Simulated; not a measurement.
# Cost against accuracy in the optics of Sr2CaN2, part 2 of 2

Aim: to see which settings the spectrum of Sr2CaN2 depends on, and what each costs.

DFT, PBE, plane-wave PAW, default files, scalar-relativistic, independent-particle optical response without local fields.

So far. Step 6 (One more variant): The fault put into the input: a coarse mesh summed at its points with narrow lines (output.optics.kdotp_interpolation = "off", output.optics.nscf_kmesh.grid = [9, 9, 1] and output.optics.sigma = 0.03).

## 7. Open boundary along the normal

A sheet's results per area should not hang on the cell's height; this step tests that.

input.yaml reads:

```yaml
crystal:
  lattice:
    - [3.8002379937, -2.9e-09, 0.0]
    - [-5.7003569881, 3.2911026473, 0.0]
    - [0.0, 0.0, 20.34]
  atoms:
    - { symbol: Sr, position: [0.0, 0.0, 0.6311841816] }
    - { symbol: Sr, position: [0.0, 0.3333333333, 0.3688158184] }
    - { symbol: Ca, position: [0.0, 0.6666666667, 0.5] }
    - { symbol: "N", position: [0.0, 0.0, 0.4235535567] }
    - { symbol: "N", position: [0.0, 0.3333333333, 0.5764464433] }
  periodic: [true, true, false]
kpoints:
  mp_grid: { grid: [18, 18, 1] }
scf:
  occupations: { method: fermi_dirac, width: 0.1 }
hamiltonian:
  xc: pbe
  pseudopotentials: { kind: paw }
output:
  optics:
    e_range: [0, 20]
    de: 0.05
    sigma: 0.1
    drude_damping: 0.05
    nscf_kmesh: { grid: [27, 27, 1] }
    bands: { spectra_wanted_up_to: 20 }
```

On the command line:

```sh
dft run input.yaml --threads 4 --pin off --max-ram 8192MiB --backend cpu --events-out ev --progress --plain --runs-dir out
```

Numbers of over 12 decimals in the logs are rounded to 6 here.

What it wrote:

```text
[...]
Crystal: 5 atoms, lattice volume = 431.155 Å³
Basis set: ecut = 420 eV, 8419 PW (Γ)
Bands: 25, of which v1, the nominal top of the filled ones, is band 20 counted from 1 (19 counted from 0)
[...]
k-points: 37 of 324
[...]
SCF 1 converged in 13 iterations: F = -9675.692328 eV  dr2 = 2.26e-12
[...]
SCF converged after 13 iterations
Free energy (F): -9675.692328 eV
[...]
Fermi energy:    -2.279412 eV
[...]
(head of the table of spectra)
# intraband_term = drude
# n_periodic_directions = 2
[...]
# eps1_interband_at_0_completed(xx yy zz) = 9.583751 9.583751 9.179506
# k_sum = mesh_cells
# eps2_relative_error = 0.0007
# drude_weight_relative_error = 0.0039
# eps1_interband_at_0_relative_error = 0.0196
# f_sum_interband_n_eff(xx yy zz) = 31.615233 31.615233 31.822448
# f_sum_interband_n_eff_momentum_only(xx yy zz) = 33.276967 33.276967 33.539797
# fermi_ev = -2.279289
# fermi_mp_grid = 27 27 1
# fermi_mp_shift = 0 0 0
# occupation_method = fermi_dirac
# smearing_width_ev = 1e-1
# drude_damping_ev = 5e-2
[...]
# drude_plasma_energy_ev(xx yy zz) = 0.662893 0.662893 0.000000
# f_sum_intraband_n_eff(xx yy zz) = 0.137406 0.137406 0.000000
# f_sum_n_eff(xx yy zz) = 31.752639 31.752639 31.822448 of n_electrons = 40.000000
```

Elapsed: 3.9 min, on 4 threads of Intel Xeon Platinum 8488C (Sapphire Rapids), shared host; peak memory 3.8 GiB; 12 min of CPU time.

This step gave:

| Property | Result |
| --- | --- |
| strongest absorbance peak | 7.195 eV |
| peak absorbance | 14.48 % |
| bands summed | 180 |
| spectra valid up to | 29.04 eV |
| program's estimate of the k-sum error in Im epsilon | 0.07 % |
| electrons in the f-sum | 31.75 |

The absorbance of the free sheet has structure finer than the step of the table below, so its rows give means over 1 eV, whole bins alone (the curve runs from 0.3 to 20 eV). Peaks (eV: height): base run 3.0: 9.24, 3.6: 13.1, 6.3: 10.3, 7.2: 14.3, 8.7: 10.8, 13.8: 5.23, 19.1: 12.8; open boundary along the normal 3.0: 9.40, 3.6: 12.9, 6.3: 10.6, 7.2: 14.5, 8.6: 11.4, 13.8: 5.40, 19.1: 12.8.

The runs together. The absorbance of the free sheet by photon energy; means over each step:

```csv
photon energy (eV),base run (%),open boundary along the normal (%)
1,2.64,2.64
2,3.69,3.71
3,7.01,6.98
4,9.43,9.41
5,6.86,6.88
6,9.32,9.36
7,11.0,10.9
8,10.4,10.4
9,8.32,8.38
10,4.86,4.77
11,4.04,4.12
12,3.65,3.61
13,3.90,3.90
14,4.60,4.73
15,4.35,4.12
16,3.73,3.86
17,3.08,3.05
18,4.55,4.53
19,9.31,9.40
```

The strongest peak goes from 7.23 to 7.20 eV, at about the same cost.

## 8. Line width, 0.2 eV

The broadening is typed; it stands in for lifetimes and for the finite mesh, and it sets peak heights.

input.yaml, as its differences from that of step 7:

```diff
@@ -11,3 +11,2 @@
     - { symbol: "N", position: [0.0, 0.3333333333, 0.5764464433] }
-  periodic: [true, true, false]
 kpoints:
@@ -23,3 +22,3 @@
     de: 0.05
-    sigma: 0.1
+    sigma: 0.2
     drude_damping: 0.05
```

What it wrote:

```text
[...]
Crystal: 5 atoms, lattice volume = 254.392 Å³
Basis set: ecut = 420 eV, 4975 PW (Γ)
Bands: 25, of which v1, the nominal top of the filled ones, is band 20 counted from 1 (19 counted from 0)
[...]
k-points: 37 of 324
[...]
SCF 1 converged in 14 iterations: F = -9675.692520 eV  dr2 = 4.89e-13
[...]
SCF converged after 14 iterations
Free energy (F): -9675.692520 eV
[...]
Fermi energy:    1.983679 eV
[...]
(head of the table of spectra)
# intraband_term = drude
# n_periodic_directions = 3
[...]
# eps1_interband_at_0_completed(xx yy zz) = 11.120614 11.120614 12.726185
# k_sum = mesh_cells
# eps2_relative_error = 0.0003
# drude_weight_relative_error = 0.0031
# eps1_interband_at_0_relative_error = 0.0043
# f_sum_interband_n_eff(xx yy zz) = 31.566983 31.566983 31.771815
# f_sum_interband_n_eff_momentum_only(xx yy zz) = 33.239025 33.239025 33.494847
# fermi_ev = 1.983782
# fermi_mp_grid = 27 27 1
# fermi_mp_shift = 0 0 0
# occupation_method = fermi_dirac
# smearing_width_ev = 1e-1
# drude_damping_ev = 5e-2
[...]
# drude_plasma_energy_ev(xx yy zz) = 0.862933 0.862933 0.036236
# f_sum_intraband_n_eff(xx yy zz) = 0.137386 0.137386 0.000242
# f_sum_n_eff(xx yy zz) = 31.704369 31.704369 31.772057 of n_electrons = 40.000000
```

Run time: 4.5 min. Hardware: 4 threads; peak memory 3.3 GiB.

Numbers from this step:

* strongest absorbance peak: 7.365 eV
* peak absorbance: 13.66 %
* bands summed: 131
* spectra valid up to: 28.79 eV
* program's estimate of the k-sum error in Im epsilon: 0.03 %
* electrons in the f-sum: 31.70

The absorbance of the free sheet has structure finer than the step of the table below, so its rows give means over 0.5 eV, whole bins alone (the curve runs from 0.3 to 20 eV). Peaks (eV: height): base run 3.00: 9.24, 3.65: 13.1, 6.35: 10.3, 7.25: 14.3, 8.65: 10.8, 13.85: 5.23, 19.15: 12.8; line width, 0.2 eV 3.70: 11.4, 7.35: 13.7, 8.70: 10.3, 13.85: 4.96, 19.20: 11.2.

The runs together. Table of absorbance of the free sheet by photon energy; means over each step:

```csv
photon energy (eV),base run (%),"line width, 0.2 eV (%)"
1.0,3.03,2.95
1.5,2.59,2.67
2.0,3.82,3.78
2.5,5.21,5.31
3.0,7.49,7.44
3.5,9.50,9.29
4.0,9.43,9.54
4.5,6.78,6.93
5.0,6.87,6.89
5.5,7.93,7.92
6.0,9.32,9.34
6.5,9.51,9.44
7.0,10.6,10.7
7.5,13.3,13.2
8.0,9.80,10.0
8.5,9.79,9.68
9.0,8.83,8.75
9.5,5.19,5.37
10.0,4.91,4.90
10.5,4.07,4.06
11.0,4.06,4.04
11.5,4.34,4.32
12.0,3.49,3.53
12.5,3.52,3.50
13.0,3.58,3.67
13.5,4.70,4.66
14.0,4.79,4.73
14.5,4.30,4.34
15.0,4.49,4.46
15.5,4.05,4.06
16.0,3.69,3.70
16.5,3.48,3.45
17.0,2.96,3.00
17.5,3.25,3.28
18.0,4.63,4.60
18.5,6.49,6.49
19.0,9.69,9.55
19.5,10.2,10.2
```

The strongest peak goes from 7.23 to 7.37 eV, at about the same cost.

## 9. Cost and result

Missteps, static runs and runs along another axis are left out of this table.

Times are for 4 threads of Intel Xeon Platinum 8488C (Sapphire Rapids), shared host. The series side by side:

```csv
no.,run,strongest absorbance peak (eV),time,memory (GiB)
1,spectrum,7.230,3.6 min,3.3
2,open boundary along the normal,7.195,3.9 min,3.8
3,"line width, 0.2 eV",7.365,4.5 min,3.3
```

## 10. Results

```json
{
  "strongest absorbance peak": "7.23 eV",
  "peak absorbance": "14.4 %"
}
```

**Reading.** In the base run the highest peak of the absorbance, the carriers’ rise at the lowest energies apart, is 14.4 % of normally incident light, at 7.23 eV (E ∥ x, up to 20 eV). In the base run ε includes the program's bounded estimate of what the bands above those summed add. The carriers' damping of 0.05 eV is typed, not computed; it shapes the response at the lowest energies. In the base run the cell is 20.3 Å high, and the in-plane polarisability is (ε − 1) times that height over 4π; a run in another cell uses its own height. Bands touch or overlap by little at this level, so the carriers are few and their weight hangs on smearing, mesh and functional. The Fermi-Dirac width of 0.1 eV acts as an electron temperature of 1200 K in the carriers' term. Besides steps told in other documents, this task had 1 step that ran out of time; those not told in a step above aren't shown.

[Logs are printed without paths, hosts, clocks, repeated set-up lines and the standing remarks that a program may print on its own settings, such as how far it seeks lower states.]

[Hosts, paths, dates, database ids (printed as entryN), source tags and the programs' standing remarks are cut or masked in the printed files.]
